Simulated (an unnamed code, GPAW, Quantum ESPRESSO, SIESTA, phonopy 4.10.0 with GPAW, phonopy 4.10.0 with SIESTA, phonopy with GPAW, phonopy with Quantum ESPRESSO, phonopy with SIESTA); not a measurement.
# Pb (Lead): bases and programs for finite displacements, part 2 of 2

Wanted: supercells of Pb (Lead) of one size, with several sources of forces.

Quantum ESPRESSO 7.5; DFT LDA, plane waves, GBRV ultrasoft pseudopotentials (first level; the others are named where they enter).

So far, highest frequency (cm⁻¹): step 5 (from forces to phonons, Quantum ESPRESSO LDA (own cell)) 73; step 8 (from forces to phonons, GPAW LDA (own cell)) 72.8.

**9. Side by side: Quantum ESPRESSO LDA GBRV ultrasoft 40 (own cell) and GPAW LDA 600 (own cell)**

Modes are matched by rank at each shared wavevector, so modes of unlike symmetry can be paired where their order differs.

Worked out from the results:

* root-mean-square difference: 1.04 cm⁻¹
* largest difference: 1.71 cm⁻¹
* root-mean-square difference on the path: 0.9 cm⁻¹
* largest difference on the path: 1.7 cm⁻¹

Mode numbers are those of the first run; the acoustic modes at Γ are left out. Frequencies side by side, by row:

```tsv
q (reciprocal lattice)	mode	Quantum ESPRESSO LDA GBRV ultrasoft 40 (own cell) (cm⁻¹)	GPAW LDA 600 (own cell) (cm⁻¹)
-0.5 0 0	1	33.66	33.1
-0.5 0 0	2	33.66	33.1
-0.5 0 0	3	73.01	72.85
-0.5 -0.5 0	1	34.11	32.4
-0.5 -0.5 0	2	34.11	32.4
-0.5 -0.5 0	3	67.68	67.78
```

Lines: Quantum ESPRESSO LDA GBRV ultrasoft 40 (own cell). The phonon branches at the labelled points (cm⁻¹):

```tsv
point	branch 1	branch 2	branch 3
Γ	0	0	0
halfway	29	29	51
X	34	34	68
halfway	34	40	66
U	34	50	62
K	34	50	62
halfway	24	37	55
Γ	0	0	0
halfway	24	24	52
L	34	34	73
halfway	34	46	66
W	38	56	56
halfway	36	42	65
X	34	34	68
```

The same for GPAW LDA 600 (own cell):

```tsv
point	branch 1	branch 2	branch 3
Γ	0	0	0
X	32	32	68
U	32	50	62
K	32	50	62
Γ	0	0	0
L	33	33	73
W	36	56	56
X	32	32	68
```

The first set of phonon branches as a text plot (rows in cm⁻¹):

```
     71 |                                       *****
     68 |           ***                        *     *         **
     65 |          *   **                             *      **
     62 |         *      *                    *        *    *
     59 |        *        ******             *          ** *
     56 |       *         ***                            **
     53 |                    *  *                       *  *
     50 |      *                 *          *          *    *
     47 |                *    *                       *
     44 |     *         *      *           *         *       *
     41 |              *          *                           *
     38 |    *                  *                   *    ****
     35 |         ********                *      ********    ****
     32 |       **        ****   * *           **
     29 |   *  *              *          *    *
     26 |     *                ** *          *
     23 |    *                   *  *       *
     20 |  *                       *    *  *
     17 |   *                     *       *
     14 |                          **    *
     11 | **                        ***
      8 | *                          ** *
      5 |                            **
      2 |*                             *
         Γ           X   K             Γ         L        W     X
```

Differences on the mesh leave out the acoustic modes at Γ and count each listed wavevector once.

The largest difference on the solved modes is 1.71 cm⁻¹, 2.3 % of the first level's highest frequency.

**10. Relaxing the cell, SIESTA LDA DZP**

A level has its own equilibrium cell, which is sought here; levels that aren't relaxed below take the first one's cell. Strictly confined atomic orbitals (DZP) keep the basis small; forces then carry an error of the basis and a ripple from the real-space grid.

This step: DFT LDA, numerical atomic orbitals (DZP), PseudoDojo norm-conserving pseudopotentials converted to PSML (SIESTA 5.4.2).

File relax.py:

```python
import os
import numpy as np
from ase.io import read, write
from ase.units import Rydberg
from ase.calculators.siesta import Siesta
from ase.calculators.siesta.parameters import Species
from ase.constraints import FixSymmetry
from ase.optimize import BFGS
from ase.filters import FrechetCellFilter

def calculator(label):
    return Siesta(label='siesta', directory=label, command='mpirun -n 4 siesta < PREFIX.fdf > PREFIX.out', xc='PW92', basis_set='DZP',
                  energy_shift=0.005 * Rydberg, mesh_cutoff=800 * Rydberg, spin='non-polarized', pseudo_path=os.path.abspath('pseudo'), symlink_pseudos=True,
                  species=[Species(symbol=e, basis_set='DZP', pseudopotential=e + '.psml') for e in ['Pb']],
                  fdf_arguments={'kgrid.MonkhorstPack': ['14 0 0 0.0', '0 14 0 0.0', '0 0 14 0.0'], 'SCF.DM.Tolerance': 1e-6, 'MaxSCFIterations': 200, 'SCF.MustConverge': True,
                                 'ElectronicTemperature': '0.1 eV', 'SCF.Mixer.Weight': 0.2, 'SCF.Mixer.History': 8, 'Diag.ParallelOverK': True,
                                 'Grid.CellSampling': ['0.5 0.5 0.0', '0.5 0.0 0.5', '0.0 0.5 0.5']})

atoms = read('POSCAR')
atoms.set_constraint(FixSymmetry(atoms, symprec=1e-3))
atoms.calc = calculator('relax')
opt = BFGS(FrechetCellFilter(atoms), trajectory='relax.traj')
if not opt.run(fmax=0.002, steps=80):
    raise RuntimeError('relaxation not converged')
print('cell', atoms.cell.cellpar().round(4), 'volume per atom', round(atoms.get_volume() / len(atoms), 4))
```

File POSCAR:

```
Pb
 1.0000000000000000
     0.0000000000000000    2.4383643000000004    2.4383642999999999
     2.4383642999999995    0.0000000000000000    2.4383642999999995
     2.4383642999999995    2.4383642999999999    0.0000000000000000
 Pb 
   1
Direct
  0.0000000000000000  0.0000000000000000 -0.0000000000000000
```

The run is started by

```bash
> python relax.py
```

What it wrote:

```text
[clock times left out]
Step          Energy          fmax
BFGS:    0    -1911.444338        0.113850
BFGS:    1    -1911.444766        0.065313
BFGS:    2    -1911.444978        0.001758
cell [ 3.4615  3.4615  3.4615 60.     60.     60.    ] volume per atom 29.3289
```

Step by step:

```tsv
step	energy less that of the first step (eV)	volume (Å³)
1	0.0000	29.00
2	-0.0004	29.14
3	-0.0006	29.33
```

```tsv
conventional cell, symmetrised	before	after	change
a (Å)	4.877	4.895	+0.4 %
b (Å)	4.877	4.895	+0.4 %
c (Å)	4.877	4.895	+0.4 %
volume (Å³/atom)	29.00	29.33	+1.2 %
```

Final coordinates:

```cif
data_structure
_symmetry_space_group_name_H-M 'P 1'
_symmetry_Int_Tables_number 1
_cell_length_a 3.4615
_cell_length_b 3.4615
_cell_length_c 3.4615
_cell_angle_alpha 60.000
_cell_angle_beta 60.000
_cell_angle_gamma 60.000
_cell_volume 29.33
loop_
_atom_site_label
_atom_site_type_symbol
_atom_site_fract_x
_atom_site_fract_y
_atom_site_fract_z
_atom_site_occupancy
Pb1 Pb 0.00000 0.00000 0.00000 1
```

Numbers from this step:

```
volume per atom : 29.33 Å³
```

Its volume is 1.2 % above that of the first level.

**11. Displaced cells, SIESTA LDA DZP (own cell)**

File forces.py:

```python
import os
import numpy as np
from ase.io import read, write
from ase.units import Rydberg
from ase.calculators.siesta import Siesta
from ase.calculators.siesta.parameters import Species
from glob import glob

def calculator(label):
    return Siesta(label='siesta', directory=label, command='mpirun -n 4 siesta < PREFIX.fdf > PREFIX.out', xc='PW92', basis_set='DZP',
                  energy_shift=0.005 * Rydberg, mesh_cutoff=800 * Rydberg, spin='non-polarized', pseudo_path=os.path.abspath('pseudo'), symlink_pseudos=True,
                  species=[Species(symbol=e, basis_set='DZP', pseudopotential=e + '.psml') for e in ['Pb']],
                  fdf_arguments={'kgrid.MonkhorstPack': ['6 0 0 0.0', '0 6 0 0.0', '0 0 6 0.0'], 'SCF.DM.Tolerance': 1e-6, 'MaxSCFIterations': 200, 'SCF.MustConverge': True,
                                 'ElectronicTemperature': '0.1 eV', 'SCF.Mixer.Weight': 0.2, 'SCF.Mixer.History': 8, 'Diag.ParallelOverK': True,
                                 'Grid.CellSampling': ['0.5 0.5 0.0', '0.5 0.0 0.5', '0.0 0.5 0.5']})

forces = []
for name in sorted(glob('POSCAR-*')):
    atoms = read(name, format='vasp')
    atoms.calc = calculator(name.replace('POSCAR', 'disp'))
    forces.append(atoms.get_forces())
    print(name, 'energy', round(atoms.get_potential_energy(), 6), 'eV  largest force', round(float(abs(forces[-1]).max()), 5), 'eV/A', flush=True)
np.save('forces.npy', np.array(forces))
```

File POSCAR:

```
Pb
 1.0000000000000000
     0.0000000000000000    2.4476845000000003    2.4476845000000003
     2.4476845000000003    0.0000000000000000    2.4476844999999998
     2.4476845000000003    2.4476844999999998    0.0000000000000000
 Pb 
   1
Direct
  0.0000000000000000  0.0000000000000000 -0.0000000000000000
```

File displace.py:

```python
import phonopy
from phonopy.interface.calculator import read_crystal_structure, write_supercells_with_displacements

cell, info = read_crystal_structure('POSCAR', interface_mode='vasp')
ph = phonopy.Phonopy(cell, supercell_matrix=[2, 2, 2], primitive_matrix='P')
ph.generate_displacements(distance=0.02)
write_supercells_with_displacements('vasp', ph.supercell, ph.supercells_with_displacements)
ph.save('phonopy_disp.yaml')
print(len(ph.supercells_with_displacements), 'displaced supercells of', len(ph.supercell), 'atoms')
```

The run is started by

```bash
> python displace.py
> python forces.py
```

What it wrote:

```text
POSCAR-001 energy -15291.267412 eV  largest force 0.02959 eV/A
```

Numbers from this step:

* net force left over, by displaced cell: 4.00e-5 eV/Å

The largest force component is 0.030 eV/Å.

**12. From forces to phonons, SIESTA LDA DZP (own cell)**

File phonons.py:

```python
import numpy as np
import phonopy

ph = phonopy.load('phonopy_disp.yaml', produce_fc=False, is_nac=False)
f = np.load('forces.npy')
ph.forces = f - f.mean(axis=1, keepdims=True)
ph.produce_force_constants()
ph.symmetrize_force_constants()
ph.run_mesh([2, 2, 2], is_gamma_center=True)
for q, w, x in zip(ph.mesh.qpoints, ph.mesh.weights, ph.mesh.frequencies):
    print('q', np.round(q, 4), 'weight', w, 'THz', np.round(x, 3))
ph.run_mesh([15, 15, 15], is_gamma_center=True)
ph.run_thermal_properties(temperatures=[100, 300], cutoff_frequency=0.05)
for t, F, S, C in zip(*ph.thermal_properties.thermal_properties):
    print(f'T {t:.0f} K  F {F:.3f} kJ/mol  S {S:.3f} J/K/mol  Cv {C:.3f} J/K/mol')
```

The run is started by

```bash
> python phonons.py
```

What it wrote:

```text
q [0. 0. 0.] weight 1 THz [-0. -0.  0.]
q [-0.5  0.   0. ] weight 4 THz [0.929 0.929 2.539]
q [-0.5 -0.5  0. ] weight 3 THz [1.219 1.219 2.425]
T 100 K  F -1.011 kJ/mol  S 36.209 J/K/mol  Cv 23.802 J/K/mol
T 300 K  F -11.407 kJ/mol  S 63.091 J/K/mol  Cv 24.805 J/K/mol
```

Worked out from the results:

| Item | Value |
| --- | --- |
| mean frequency | 49 cm⁻¹ |
| Debye temperature (second moment) | 97 K |
| logarithmic mean frequency | 45.2 cm⁻¹ |
| lowest mode on the q mesh (acoustic ones at the zone centre apart) | 30.99 cm⁻¹ |
| zero-point energy per atom | 9.11 meV |
| heat capacity at 300 K | 24.81 J/(mol atoms K) |
| vibrational entropy at 300 K | 63.13 J/(mol atoms K) |

Frequencies (cm⁻¹) at each irreducible wavevector; negative means imaginary. Frequencies by wavevector:

```tsv
q (fractions)	star	mode 1	mode 2	mode 3
0 0 0	1	0	0	0
-0.5 0 0	4	30.99	30.99	84.68
-0.5 -0.5 0	3	40.65	40.65	80.89
```

Phonopy, no LO-TO term. Phonon branches along the path, in cm⁻¹:

```tsv
point	branch 1	branch 2	branch 3
Γ	0	0	0
halfway	32	32	59
X	41	41	81
halfway	40	47	79
U	37	59	73
jump to K	37	59	73
halfway	22	41	63
Γ	0	0	0
halfway	22	22	60
L	31	31	85
halfway	35	51	77
W	43	66	66
halfway	42	50	77
X	41	41	81
```

The phonon branches as a text plot (rows in cm⁻¹):

```
     83 |                                       *****
     79 |          *****                       *     *        ***
     76 |         *     **                            *      *
     72 |        *                            *        *    *
     69 |                 ******             *          ** *
     65 |       *         ***                            **
     62 |                       *                       *  *
     58 |      *         *   *   *          *          *    *
     55 |                     *
     51 |     *         *                  *          *      *
     48 |                      *  *                  *        *
     44 |              *                                  ***  *
     41 |    *     ******       *         *             **   ****
     37 |        **      ***       *                *  *
     34 |   *  **           *    *       *        *****
     30 |                    *                 *****
     26 |     *               *   * *         *
     23 |  * *                 **       *   **
     19 |   *                    * *       *
     16 |                         *       *
     12 | **                       ****  *
      9 |                           *   *
      5 | *                          **
      2 |*                             *
         Γ           X  U|K            Γ         L        W     X
```

The highest mode goes from 73 cm⁻¹ in the first level to 85 cm⁻¹, in a cell 1.2 % larger, far more than the cell should explain.

**13. The two compared: Quantum ESPRESSO LDA GBRV ultrasoft 40 (own cell) and SIESTA LDA DZP (own cell)**

Modes are paired by rank here, not by symmetry.

Worked out from the results:

```
root-mean-square difference             : 8.27 cm⁻¹
largest difference                      : 13.21 cm⁻¹
root-mean-square difference on the path : 7.2 cm⁻¹
largest difference on the path          : 13.2 cm⁻¹
```

Mode numbers are those of the first run; the acoustic modes at Γ are left out. Frequencies side by side, by row:

```tsv
q (reciprocal lattice)	mode	Quantum ESPRESSO LDA GBRV ultrasoft 40 (own cell) (cm⁻¹)	SIESTA LDA DZP (own cell) (cm⁻¹)
-0.5 0 0	1	33.66	30.99
-0.5 0 0	2	33.66	30.99
-0.5 0 0	3	73.01	84.68
-0.5 -0.5 0	1	34.11	40.65
-0.5 -0.5 0	2	34.11	40.65
-0.5 -0.5 0	3	67.68	80.89
```

Lines: Quantum ESPRESSO LDA GBRV ultrasoft 40 (own cell). The phonon branches at the labelled points (cm⁻¹):

```tsv
point	branch 1	branch 2	branch 3
Γ	0	0	0
halfway	29	29	51
X	34	34	68
halfway	34	40	66
U	34	50	62
K	34	50	62
halfway	24	37	55
Γ	0	0	0
halfway	24	24	52
L	34	34	73
halfway	34	46	66
W	38	56	56
halfway	36	42	65
X	34	34	68
```

The same for SIESTA LDA DZP (own cell):

```tsv
point	branch 1	branch 2	branch 3
Γ	0	0	0
X	41	41	81
U	37	59	73
K	37	59	73
Γ	0	0	0
L	31	31	85
W	43	66	66
X	41	41	81
```

The first set of phonon branches as a text plot (rows in cm⁻¹):

```
     83 |
     79 |
     76 |
     72 |                                        ****
     69 |           ***                        **    *          *
     65 |         **   **                             *      ***
     62 |        *       *   **               *        *    *
     58 |                 ***  *             *          ** *
     55 |       *         ***   *                       ****
     51 |      *             *              *          *    *
     48 |                *    *  *                    *
     44 |     *         *      *           *         *       *
     41 |              *          *                           *
     37 |    *        *         *         *        **   ********
     34 |        ************      *            ********       **
     30 |   *  **            **  *            **
     26 |     *                *  *      *   *
     23 |    *                  **  *       *
     19 |  *                      **    *  *
     16 |   *                             *
     12 |  *                       ****  *
      9 | *                         *   *
      5 | *                          **
      2 |*                             *
         Γ           X   K             Γ         L        W     X
```

Differences on the mesh leave out the acoustic modes at Γ and count each listed wavevector once.

The largest difference on the solved modes is 13.2 cm⁻¹, 18 % of the first level's highest frequency, between 68 and 81 cm⁻¹ as paired by rank. With one functional a miss of this size is no scatter between programs: it points to the atomic-orbital basis or the pseudopotentials of the second run.

**14. All levels side by side**

Results are set side by side.

No LO-TO term in any row. Ladder, by row:

```tsv
level	volume (Å³/atom)	highest (cm⁻¹)	mean of the real modes (cm⁻¹)	deepest imaginary point, path included (cm⁻¹; 0: none)	zero-point energy (eV/cell)	supercell
Quantum ESPRESSO LDA GBRV ultrasoft 40 (own cell)	29	73	43.9	0	0.00816	2x2x2
GPAW LDA 600 (own cell)	28.94	72.8	43.3	0	0.00805	2x2x2
SIESTA LDA DZP (own cell)	29.33	84.7	49	0	0.00911	2x2x2
```

The highest mode spans 72.8 to 84.7 cm⁻¹ over the rows.

**15. Outcome**

| Quantity | Value |
| --- | --- |
| space group after relaxation | Fm-3m |
| lowest mode on the q mesh (acoustic ones at the zone centre apart) (first level) | 33.7 cm⁻¹ |
| zero-point energy per atom (first level) | 8.16 meV |
| heat capacity at 300 K (first level) | 24.8 J/(mol atoms K) |
| highest frequency, Quantum ESPRESSO LDA GBRV ultrasoft 40 (own cell) | 73 cm⁻¹ |
| highest frequency, GPAW LDA 600 (own cell) | 72.8 cm⁻¹ |
| highest frequency, SIESTA LDA DZP (own cell) | 84.7 cm⁻¹ |

**Reading.** Each in its own relaxed cell, GPAW LDA 600 misses Quantum ESPRESSO LDA GBRV ultrasoft 40 by 1.4 %, and SIESTA LDA DZP, the farthest, misses it by 11 % of its highest frequency (root mean square). With Quantum ESPRESSO LDA, Pb (Lead) is stable on the wavevectors solved, and its spectrum reaches 73 cm⁻¹. GPAW LDA 600 (own cell) and SIESTA LDA DZP (own cell) stand 12 % apart by the same measure. Where modes are paired by rank, a crossing of modes can hide larger changes than these shares show. These are harmonic frequencies at zero temperature: anharmonic shifts and linewidths and thermal expansion are left out. Spin-orbit coupling is left out, which can matter for the heavy elements here. In a metal the frequencies hang on the k mesh and the smearing, most of all near Kohn anomalies. The unnamed code's run uses PAW files made for PBE under another functional. The q mesh stands for a supercell only 6.9 Å across, so branches between the solved wavevectors are rough. The electrons are smeared by 0.1 eV in the forces, which acts like an electron temperature; in a metal or semimetal, modes can move by several per cent with it and with the k mesh.

[Host names and launcher messages were left out of these logs when they were recorded.]

[Logs are printed without paths, hosts, clocks, repeated set-up lines and the standing remarks that a program may print on its own settings, such as how far it seeks lower states.]

[Hosts, paths, dates, database ids (printed as entryN), source tags and the programs' standing remarks are cut or masked in the printed files.]
